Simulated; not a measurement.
# Charge state +1 of Pb_Ga in GaN (F-43m)

One charge state (+1) of a substitutional impurity in GaN (F-43m), run in a cell of 54 host atoms with 1 Ga taken out and 1 Pb put in.

Method: plane-wave PAW DFT, r2SCAN; relaxation and single points of a defect supercell at fixed charge in a uniform background.

### 1. Starting point

The cell holds 54 atoms: 26 Ga, 27 N and 1 Pb. Its edges and angles: a = 9.542 Å, b = 9.542 Å, c = 9.542 Å, α = 60.0°, β = 60.0°, γ = 60.0°. It derives from GaN (space group F-43m). Nearest the centre at fractional (0.333, 0.667, 0.667): Pb35 at 0.00 Å, N30 at 1.95 Å, N18 at 1.95 Å, N34 at 1.95 Å, N36 at 1.95 Å, Ga33 at 3.18 Å, Ga17 at 3.18 Å, Ga29 at 3.18 Å. The cell carries charge +1.

As a file:

```xyz
54
Lattice="0.0000 6.7473 6.7473 6.7473 0.0000 6.7473 6.7473 6.7473 0.0000" Properties=species:S:1:pos:R:3 pbc="T T T"
Ga    0.0000    0.0000    0.0000
N     1.1245    1.1245    1.1245
Ga    2.2491    2.2491    0.0000
N     3.3736    3.3736    1.1245
Ga    4.4982    4.4982    0.0000
N     5.6227    5.6227    1.1245
Ga    2.2491    0.0000    2.2491
N     3.3736    1.1245    3.3736
Ga    4.4982    2.2491    2.2491
N     5.6227    3.3736    3.3736
Ga    6.7473    4.4982    2.2491
N     7.8718    5.6227    3.3736
Ga    4.4982    0.0000    4.4982
N     5.6227    1.1245    5.6227
Ga    6.7473    2.2491    4.4982
N     7.8718    3.3736    5.6227
Ga    8.9964    4.4982    4.4982
N    10.1209    5.6227    5.6227
Ga    0.0000    2.2491    2.2491
N     1.1245    3.3736    3.3736
Ga    2.2491    4.4982    2.2491
N     3.3736    5.6227    3.3736
Ga    4.4982    6.7473    2.2491
N     5.6227    7.8718    3.3736
Ga    2.2491    2.2491    4.4982
N     3.3736    3.3736    5.6227
Ga    4.4982    4.4982    4.4982
N     5.6227    5.6227    5.6227
Ga    6.7473    6.7473    4.4982
N     7.8718    7.8718    5.6227
Ga    4.4982    2.2491    6.7473
N     5.6227    3.3736    7.8718
Ga    6.7473    4.4982    6.7473
N     7.8718    5.6227    7.8718
Pb    8.9964    6.7473    6.7473
N    10.1209    7.8718    7.8718
Ga    0.0000    4.4982    4.4982
N     1.1245    5.6227    5.6227
Ga    2.2491    6.7473    4.4982
N     3.3736    7.8718    5.6227
Ga    4.4982    8.9964    4.4982
N     5.6227   10.1209    5.6227
Ga    2.2491    4.4982    6.7473
N     3.3736    5.6227    7.8718
Ga    4.4982    6.7473    6.7473
N     5.6227    7.8718    7.8718
Ga    6.7473    8.9964    6.7473
N     7.8718   10.1209    7.8718
Ga    4.4982    4.4982    8.9964
N     5.6227    5.6227   10.1209
Ga    6.7473    6.7473    8.9964
N     7.8718    7.8718   10.1209
Ga    8.9964    8.9964    8.9964
N    10.1209   10.1209   10.1209
```

The host's dielectric constants go in as inputs: 6.00 for the electrons alone, 10.56 with the ions, computed on the host (DFPT, PBEsol, on the r2SCAN cell), and a cell off the functional's own equilibrium shifts the ionic part.

The cell's shortest repeat is 9.5 Å.

### 2. Relaxing the atoms, r2SCAN

Random displacements of about 0.05 Å break the site symmetry at the start, so that the relaxation can reach a distorted minimum if there is one. Forces are taken on a 2×2×2 shifted mesh. The cell holds 1 electron fewer than the neutral one, with a uniform background that keeps it neutral on the whole.

qp1.relax/input.yaml reads:

```yaml
crystal:
  lattice:
    - [0.0, 6.74729083, 6.74729083]
    - [6.74729083, 0.0, 6.74729083]
    - [6.74729083, 6.74729083, 0.0]
  atoms:
    - { symbol: Ga, position: [0.0, 0.0, 0.0] }
    - { symbol: "N", position: [0.08333333, 0.08333333, 0.08333333] }
    - { symbol: Ga, position: [0.0, 0.0, 0.33333333] }
    - { symbol: "N", position: [0.08333333, 0.08333333, 0.41666667] }
    - { symbol: Ga, position: [0.0, 0.0, 0.66666667] }
    - { symbol: "N", position: [0.08333333, 0.08333333, 0.75] }
    - { symbol: Ga, position: [0.0, 0.33333333, 0.0] }
    - { symbol: "N", position: [0.08333333, 0.41666667, 0.08333333] }
    - { symbol: Ga, position: [0.0, 0.33333333, 0.33333333] }
    - { symbol: "N", position: [0.08333333, 0.41666667, 0.41666667] }
    - { symbol: Ga, position: [0.0, 0.33333333, 0.66666667] }
    - { symbol: "N", position: [0.08333333, 0.41666667, 0.75] }
    - { symbol: Ga, position: [0.0, 0.66666667, 0.0] }
    - { symbol: "N", position: [0.08333333, 0.75, 0.08333333] }
    - { symbol: Ga, position: [0.0, 0.66666667, 0.33333333] }
    - { symbol: "N", position: [0.08333333, 0.75, 0.41666667] }
    - { symbol: Ga, position: [0.0, 0.66666667, 0.66666667] }
    - { symbol: "N", position: [0.08333333, 0.75, 0.75] }
    - { symbol: Ga, position: [0.33333333, 0.0, 0.0] }
    - { symbol: "N", position: [0.41666667, 0.08333333, 0.08333333] }
    - { symbol: Ga, position: [0.33333333, 0.0, 0.33333333] }
    - { symbol: "N", position: [0.41666667, 0.08333333, 0.41666667] }
    - { symbol: Ga, position: [0.33333333, 0.0, 0.66666667] }
    - { symbol: "N", position: [0.41666667, 0.08333333, 0.75] }
    - { symbol: Ga, position: [0.33333333, 0.33333333, 0.0] }
    - { symbol: "N", position: [0.41666667, 0.41666667, 0.08333333] }
    - { symbol: Ga, position: [0.33333333, 0.33333333, 0.33333333] }
    - { symbol: "N", position: [0.41666667, 0.41666667, 0.41666667] }
    - { symbol: Ga, position: [0.33333333, 0.33333333, 0.66666667] }
    - { symbol: "N", position: [0.41666667, 0.41666667, 0.75] }
    - { symbol: Ga, position: [0.33333333, 0.66666667, 0.0] }
    - { symbol: "N", position: [0.41666667, 0.75, 0.08333333] }
    - { symbol: Ga, position: [0.33333333, 0.66666667, 0.33333333] }
    - { symbol: "N", position: [0.41666667, 0.75, 0.41666667] }
    - { symbol: Pb, position: [0.33333333, 0.66666667, 0.66666667] }
    - { symbol: "N", position: [0.41666667, 0.75, 0.75] }
    - { symbol: Ga, position: [0.66666667, 0.0, 0.0] }
    - { symbol: "N", position: [0.75, 0.08333333, 0.08333333] }
    - { symbol: Ga, position: [0.66666667, 0.0, 0.33333333] }
    - { symbol: "N", position: [0.75, 0.08333333, 0.41666667] }
    - { symbol: Ga, position: [0.66666667, 0.0, 0.66666667] }
    - { symbol: "N", position: [0.75, 0.08333333, 0.75] }
    - { symbol: Ga, position: [0.66666667, 0.33333333, 0.0] }
    - { symbol: "N", position: [0.75, 0.41666667, 0.08333333] }
    - { symbol: Ga, position: [0.66666667, 0.33333333, 0.33333333] }
    - { symbol: "N", position: [0.75, 0.41666667, 0.41666667] }
    - { symbol: Ga, position: [0.66666667, 0.33333333, 0.66666667] }
    - { symbol: "N", position: [0.75, 0.41666667, 0.75] }
    - { symbol: Ga, position: [0.66666667, 0.66666667, 0.0] }
    - { symbol: "N", position: [0.75, 0.75, 0.08333333] }
    - { symbol: Ga, position: [0.66666667, 0.66666667, 0.33333333] }
    - { symbol: "N", position: [0.75, 0.75, 0.41666667] }
    - { symbol: Ga, position: [0.66666667, 0.66666667, 0.66666667] }
    - { symbol: "N", position: [0.75, 0.75, 0.75] }
  host:
    repeats: [3, 3, 3]
    atoms:
      - { symbol: Ga, position: [0.0, 0.0, 0.0] }
      - { symbol: "N", position: [0.25, 0.25, 0.25] }
total_charge: 1
basis:
  ecutwfc: 500
  xc_grid: 2
hamiltonian:
  xc: r2scan
  pseudopotentials: { kind: paw, paw: { folder: soft_1 } }
kpoints:
  mp_grid: { grid: [2, 2, 2], shift: [0.5, 0.5, 0.5] }
scf:
  occupations: { method: fixed }
  max_iter: 100
output:
  forces: true
  charged_corrections:
    epsilon: 6.0
    static_epsilon: 10.56
    defect_position: [0.333333, 0.666667, 0.666667]
relax:
  f_tol: 0.02
  max_steps: 80
  random_displacement: { amplitude: 0.05, seed: 2918 }
checkpoint:
  write: "../qp1.relax.run"
  compress: false
  write_wavefunctions: true
  write_every: 100000
```

Launch:

```bash
$ dft run input.yaml --threads 4 --pin off --max-ram 15073MiB --backend cpu --events-out ev --progress --plain --runs-dir out
```

Numbers of over 12 decimals in the logs are rounded to 6 here.

The log of the run:

```text
[... repeated set-up lines and file paths are left out, and long positions are rounded to six places ...]
Engine: dft, aarch64-unknown-linux-gnu
Pseudopotentials: kind: paw
Pseudopotential: Ga, paw, valence charge 13, recommended cutoff 500 eV (meta_gga), soft_1/Ga.paw
Pseudopotential: N, paw, valence charge 5, recommended cutoff 500 eV (meta_gga), soft_1/N.paw
Pseudopotential: Pb, paw, valence charge 14, recommended cutoff 500 eV (meta_gga), soft_1/Pb.paw
Functional definition: r2SCAN
  parameter k0 = 0.174
  parameter k1 = 0.065
  parameter a1 = 4.9479
  exchange = r2scan_x(k0 = k0, k1 = k1, a1 = a1)
  correlation = r2scan_c
Crystal: 54 atoms, lattice volume = 614.353 Å³
Basis set: ecut = 500 eV, 15593 PW (Γ), exchange–correlation on 144×144×144 points (8 copies of the dense FFT grid, shifted against one another)
Bands: 297, of which v1, the nominal top of the filled ones, is band 243 counted from 1 (242 counted from 0)
Symmetry: 1 space group operations
k-points: 4 of 8 (time reversal used)
Non-local potential: Ga, projectors of the file, l = 0: 2, l = 1: 2, l = 2: 3, l = 3: 1
Non-local potential: N, projectors of the file, l = 0: 2, l = 1: 2, l = 2: 1
Non-local potential: Pb, projectors of the file, l = 0: 2, l = 1: 2, l = 2: 2, l = 3: 1
PAW form: soft (Blöchl's): semilocal exchange-correlation on the pseudo side does not see the compensation charge
PAW frozen core: Ga, regenerated for the run's functional (the file was generated under x = pbe(κ = 0.804, μ = 0.219515), c = pbe(β = 0.066725))
PAW frozen core: N, regenerated for the run's functional (the file was generated under x = pbe(κ = 0.804, μ = 0.219515), c = pbe(β = 0.066725))
PAW frozen core: Pb, regenerated for the run's functional (the file was generated under x = pbe(κ = 0.804, μ = 0.219515), c = pbe(β = 0.066725))
PAW one-centre angular grid: Ga, 590 points (default); XC on 160 Gauss nodes
PAW one-centre angular grid: N, 302 points (default); XC on 160 Gauss nodes
PAW one-centre angular grid: Pb, 590 points (default); XC on 160 Gauss nodes
Initial density: superposition of atomic densities (chi_scale 0.1, normalization cell, long waves kept (reshape's long-wave potential 0.18 eV rms))
Initial wavefunctions: pseudopotential atomic-orbital guess
Functional: x = r2scan, c = r2scan; τ floored in thin density (d = 2e-4 eV/Å³)
SCF iter   1: F=—  HF=-120916.665233 eV  |F-HF|=—  |Δ(HF+E_count)|=         —  Δρ=1.24e-1  dr2=7.81e1  dr2_τ=8.03e0  ethr=3.10e-3  ⟨swp⟩=5.0  Hψ=3777  notcnv=0  defer=208
preconditioner: auto → Resta (q_TF=auto, 2.624 Å⁻¹)  ε∞=4.3  [insulator: Δε(μ)=3.019 eV  Ē_g=18.045 eV  n_scr=168 (ndim 8)  ℏωp=33.0 eV  f_vac=0.000  ε∞_Penn≈4.3]
SCF iter   2: F=—  HF=-120898.797130 eV  |F-HF|=—  |Δ(HF+E_count)|=    1.79e1  Δρ=5.39e-2  dr2=1.12e1  dr2_τ=1.08e0  ethr=3.10e-3  ⟨swp⟩=3.8  Hψ=2307  notcnv=0  defer=205
SCF iter   3: F=—  HF=-120899.073620 eV  |F-HF|=—  |Δ(HF+E_count)|=   2.76e-1  Δρ=1.84e-2  dr2=1.76e0  dr2_τ=1.17e-1  ethr=2.31e-3  ⟨swp⟩=3.2  Hψ=1454  notcnv=0  defer=204
SCF iter   4: F=—  HF=-120898.896645 eV  |F-HF|=—  |Δ(HF+E_count)|=   1.77e-1  Δρ=4.24e-3  dr2=6.61e-2  dr2_τ=3.27e-3  ethr=3.62e-4  ⟨swp⟩=5.0  Hψ=2286  notcnv=0  defer=208
SCF iter   5: F=—  HF=-120898.941343 eV  |F-HF|=—  |Δ(HF+E_count)|=   4.47e-2  Δρ=1.56e-3  dr2=1.53e-2  dr2_τ=1.62e-3  ethr=1.36e-5  ⟨swp⟩=3.0  Hψ=2285  notcnv=0  defer=208
SCF iter   6: F=—  HF=-120898.936140 eV  |F-HF|=—  |Δ(HF+E_count)|=   5.20e-3  Δρ=3.67e-4  dr2=8.16e-4  dr2_τ=5.69e-5  ethr=3.14e-6  ⟨swp⟩=3.0  Hψ=2043  notcnv=0  defer=208
SCF iter   7: F=—  HF=-120898.936241 eV  |F-HF|=—  |Δ(HF+E_count)|=   1.01e-4  Δρ=1.12e-4  dr2=4.36e-5  dr2_τ=2.63e-6  ethr=1.68e-7  ⟨swp⟩=3.0  Hψ=2083  notcnv=0  defer=207
SCF iter   8: F=—  HF=-120898.936311 eV  |F-HF|=—  |Δ(HF+E_count)|=   7.02e-5  Δρ=5.41e-5  dr2=1.56e-5  dr2_τ=1.68e-6  ethr=2.06e-9  ⟨swp⟩=6.0  Hψ=5171  notcnv=0
SCF iter   9: F=-120898.936310 eV  HF=-120898.936311 eV  |F-HF|=1.41e-6  |Δ(HF+E_count)|=   5.50e-7  Δρ=2.02e-5  dr2=2.46e-6  dr2_τ=3.02e-7  ethr=2.06e-9  ⟨swp⟩=5.0  Hψ=4237  notcnv=0
SCF 1 converged in 9 iterations: F = -120898.936310 eV  dr2 = 2.46e-6
  greatest PAW one-centre occupation: 0.994 electrons in one spin orbital (limit 2), on the Ga atom at site 4 (counted from 0), in its partial waves of l = 2
relax step   1: F+E_penalty+E_count = -120898.93631000 eV  Δ(F+E_penalty+E_count) = +0.000e0 eV  max|allowed force component| = 4.942e0 eV/Å  Δτ_max = 0.0000 Å  (9 SCF iters, dr2 threshold 1.00e-5 eV, accepted)
[... the SCF cycles and remarks between the steps are left out from here to the last step ...]
relax step   2: F+E_penalty+E_count = -120901.71723577 eV  Δ(F+E_penalty+E_count) = -2.781e0 eV  max|allowed force component| = 1.124e0 eV/Å  Δτ_max = 0.1867 Å  (7 SCF iters, dr2 threshold 1.00e-4 eV, accepted)
relax step   3: F+E_penalty+E_count = -120902.05355261 eV  Δ(F+E_penalty+E_count) = -3.363e-1 eV  max|allowed force component| = 1.133e-1 eV/Å  Δτ_max = 0.0409 Å  (6 SCF iters, dr2 threshold 7.90e-5 eV, accepted)
relax step   4: F+E_penalty+E_count = -120902.05830228 eV  Δ(F+E_penalty+E_count) = -4.750e-3 eV  max|allowed force component| = 8.253e-3 eV/Å  Δτ_max = 0.0069 Å  (6 SCF iters, dr2 threshold 8.03e-7 eV, accepted)
iter 1 solved again at ethr=1.32e-10 eV; its pass at ethr=3.10e-3 eV (dr2=6.39e-7 eV) is discarded
SCF iter   1: F=—  HF=-120902.058303 eV  |F-HF|=—  |Δ(HF+E_count)|=         —  Δρ=9.48e-6  dr2=6.40e-7  dr2_τ=7.30e-8  ethr=1.32e-10  ⟨swp⟩=1.0  Hψ=3004  notcnv=0  defer=198
SCF iter   2: F=—  HF=-120902.058303 eV  |F-HF|=—  |Δ(HF+E_count)|=   9.21e-8  Δρ=3.73e-6  dr2=1.05e-7  dr2_τ=1.63e-8  ethr=1.32e-10  ⟨swp⟩=2.0  Hψ=1962  notcnv=0  defer=198
SCF iter   3: F=-120902.058303 eV  HF=-120902.058303 eV  |F-HF|=1.92e-9  |Δ(HF+E_count)|=   1.03e-8  Δρ=2.36e-6  dr2=4.33e-8  dr2_τ=7.74e-10  ethr=2.06e-11  ⟨swp⟩=4.0  Hψ=3152  notcnv=0
SCF 5 converged in 3 iterations: F = -120902.058303 eV  dr2 = 4.33e-8
relax step   5: F+E_penalty+E_count = -120902.05830264 eV  Δ(F+E_penalty+E_count) = -3.654e-7 eV  max|allowed force component| = 8.299e-3 eV/Å  Δτ_max = 0.0000 Å  (3 SCF iters, accepted)
NSCF: frozen V_eff on 4 k-points
the band table was solved once a step of the walk had ended and its energy, with any forces and stress, was formed, with the checks that follow a solve (4816 applications of the Hamiltonian). They found nothing against the state; [...]
iter 1 solved again at ethr=8.91e-12 eV; its pass at ethr=3.10e-3 eV (dr2=4.33e-8 eV) is discarded
SCF iter   1: F=—  HF=-120902.058303 eV  |F-HF|=—  |Δ(HF+E_count)|=         —  Δρ=2.36e-6  dr2=4.33e-8  dr2_τ=7.74e-10  ethr=8.91e-12  ⟨swp⟩=1.0  Hψ=3304  notcnv=0
SCF iter   2: F=-120902.058303 eV  HF=-120902.058303 eV  |F-HF|=1.19e-9  |Δ(HF+E_count)|=   5.34e-9  Δρ=1.59e-6  dr2=2.01e-8  dr2_τ=2.82e-10  ethr=8.91e-12  ⟨swp⟩=3.0  Hψ=3138  notcnv=0
SCF 6 converged in 2 iterations: F = -120902.058303 eV  dr2 = 2.01e-8
NSCF: frozen V_eff on 4 k-points
the band table was solved once a step of the walk had ended and its energy, with any forces and stress, was formed, with the checks that follow a solve (3616 applications of the Hamiltonian). They found nothing against the state; [...]
SCF converged after 2 iterations
Free energy (F): -120902.058303 eV
Harris-Foulkes:  -120902.058303 eV  (|F-HF|=1.19e-9)
Internal energy: -120902.058303 eV  (E = F + TS)
E sigma→0 (E₀):  -120902.058303 eV
Fermi energy:    9.673281 eV
--- Per-component energies (eV) ---
  E_band       = -289.443406
  E_kinetic    = 6675.996283
  E_local      = -37600.517907  (includes V_loc(G=0)·N_el)
  E_nonlocal   = -1031.759988
  E_hartree    = 23693.712810
  E_xc         = -3254.761268
  E_vxc        = -3861.324542  (∫ρ·V_xc dr)
  E_paw        = -66239.016474  (= ΣΔE_a)
  E_vpaw       = -12072.256491  (= ΣTr[D̂ρ^β])
  E_aug_tail   = 0.000449  (compensation charges beyond the density's cutoff)
  E_vtau       = 212.993525  (kinetic-family band-sum trace: ∫τ·v_τ [+ j·A + Jᵃ·Aᵃ] dr)
  E_ewald      = -43128.899561
  E_core_change = -16.812647  (= ΣΔE_core)
  E_smearing   = -0.000000  (= −TS)
  E_closure    = 0.000000  (closes the sum)
  E_deformation_potential = 18.398760  (in the stress; not in F)
  Σ components = -120902.058303   (vs F -120902.058303, Δ=0.00e0)
--- Forces (eV/Å), atoms counted from 1 ---
  atom   1  Ga     0.00091527     0.00028358     0.00082414
  atom   2  N      0.00077428     0.00039591    -0.00002619
  [... 14 atoms left out ...]
  atom  17  Ga    -0.00230800     0.00000268     0.00107845
  atom  18  N     -0.00623036    -0.00324950    -0.00158278
  [... 6 atoms left out ...]
  atom  25  Ga    -0.00014896     0.00048922    -0.00177303
  [... 3 atoms left out ...]
  atom  29  Ga     0.00063845    -0.00275986     0.00119832
  atom  30  N     -0.00323531    -0.00601345    -0.00284671
  [... 2 atoms left out ...]
  atom  33  Ga     0.00106986     0.00125032    -0.00167083
  atom  34  N     -0.00077817    -0.00107000    -0.00699539
  atom  35  Pb    -0.00297103     0.00093385    -0.00202395
  atom  36  N      0.00696471     0.00445757     0.00841008
  [... 10 atoms left out ...]
  atom  47  Ga    -0.00126862     0.00087035     0.00148567
  [... 7 atoms left out ...]
  max |Σ_I F_I| component: 6.33e-3 eV/Å
--- Charged-cell corrections in eV (Makov–Payne, q = +1.000 e, ε = 10.560) ---
  F (periodic)     = -120902.058303  (uncorrected; the corrections below are reported, never added to it)
  E_corr1          = +0.231646  (monopole, q²α_M/2εL)
  F Makov-Payne    = -120901.826657  (F + E_corr1; no measured alignment; for a localised charge, not one spread in a band: unchecked)
  no potential alignment in this run, which stands beside a crystal: run the host's input off dft write-host-input, and read the two finished runs by dft place-levels (neither reads a slab, a wire or a sheet, whose cell leaves a vacuum)
--- Band table (eV) ---
  k-point 0: bands = ["-7.8708", "-7.8662", "-7.8659", "-7.1069", [... 289 left out ...] "19.0234", "19.1912", "19.3835", "20.2202"]
  k-point 1: bands = ["-7.8731", "-7.8662", "-7.8653", "-7.0357", [... 289 left out ...] "18.7730", "18.8967", "19.3456", "19.5965"]
  [... further k-points left out ...]
--- Relaxed structure (5 steps of the walk, 5 accepted, 0 SCFs on fresh bases) ---
  F+E_penalty+E_count = -120902.05830264 eV   max|allowed force component| = 8.299e-3 eV/Å
  atoms:
    - { symbol: Ga, position: [-0.000526, -0.000374, 0.000706] }
    - { symbol: N, position: [0.083369, 0.082524, 0.083575] }
    [... 14 atoms left out ...]
    - { symbol: Ga, position: [-0.004898, 0.664946, 0.666013] }
    - { symbol: N, position: [0.060617, 0.756768, 0.757838] }
    [... 6 atoms left out ...]
    - { symbol: Ga, position: [0.332254, 0.327822, 0.006968] }
    [... 3 atoms left out ...]
    - { symbol: Ga, position: [0.332275, 0.327808, 0.666002] }
    - { symbol: N, position: [0.424058, 0.393397, 0.757796] }
    [... 2 atoms left out ...]
    - { symbol: Ga, position: [0.332270, 0.664962, 0.328815] }
    - { symbol: N, position: [0.424088, 0.756798, 0.394319] }
    - { symbol: Pb, position: [0.333220, 0.666016, 0.666934] }
    - { symbol: N, position: [0.424124, 0.756788, 0.757869] }
    [... 10 atoms left out ...]
    - { symbol: Ga, position: [0.673229, 0.327804, 0.666000] }
    [... 7 atoms left out ...]
```

Elapsed: 5.3 min, on 4 threads of Arm Neoverse V1, shared host; peak memory 5.2 GiB.

The steps of the relaxation:

```
step  energy less that of the first step (eV)  largest force component (eV/Å)
   1                                   0.0000                          4.9419
   2                                  -2.7809                          1.1241
   3                                  -3.1172                          0.1133
   4                                  -3.1220                          0.0083
   5                                  -3.1220                          0.0083
```

The atoms that moved most (Å, from the sites as typed, ahead of the random displacement, the mean shift of all atoms taken out):

```
atom      dx      dy      dz  length
 N36   0.102   0.102   0.102   0.177
 N34  -0.102  -0.102   0.102   0.176
 N18   0.102  -0.102  -0.102   0.176
 N30  -0.101   0.101  -0.101   0.175
Ga13   0.039   0.013  -0.039   0.057
Ga21   0.013  -0.039   0.039   0.056
Ga31   0.039   0.039  -0.013   0.056
Ga51  -0.039   0.013   0.039   0.056
```

The largest force component ends at 0.0083 eV/Å, within the tolerance of 0.02 eV/Å. The energy fell by 3.12 eV, counted from the randomly displaced start.

Neighbours of Pb35 at the end:

```
atom  distance (Å)
 N18         2.124
 N36         2.124
 N34         2.124
 N30         2.124
Ga23         3.235
Ga21         3.235
 Ga5         3.235
Ga53         3.235
Ga31         3.235
Ga51         3.236
Ga47         3.236
Ga17         3.236
Ga13         3.236
Ga25         3.236
Ga33         3.236
Ga29         3.236
```

[end of part 1 of 2]

[Logs are printed without paths, hosts, clocks, repeated set-up lines and the standing remarks that a program may print on its own settings, such as how far it seeks lower states.]

[Hosts, paths, dates, database ids (printed as entryN), source tags and the programs' standing remarks are cut or masked in the printed files.]

[A defect's name tells the site on which it was built; relaxed atoms can leave that site.]

[For some hosts the program warned that the k-mesh of the response run may be too coarse for force constants and the static dielectric constant; such warnings are not shown here.]
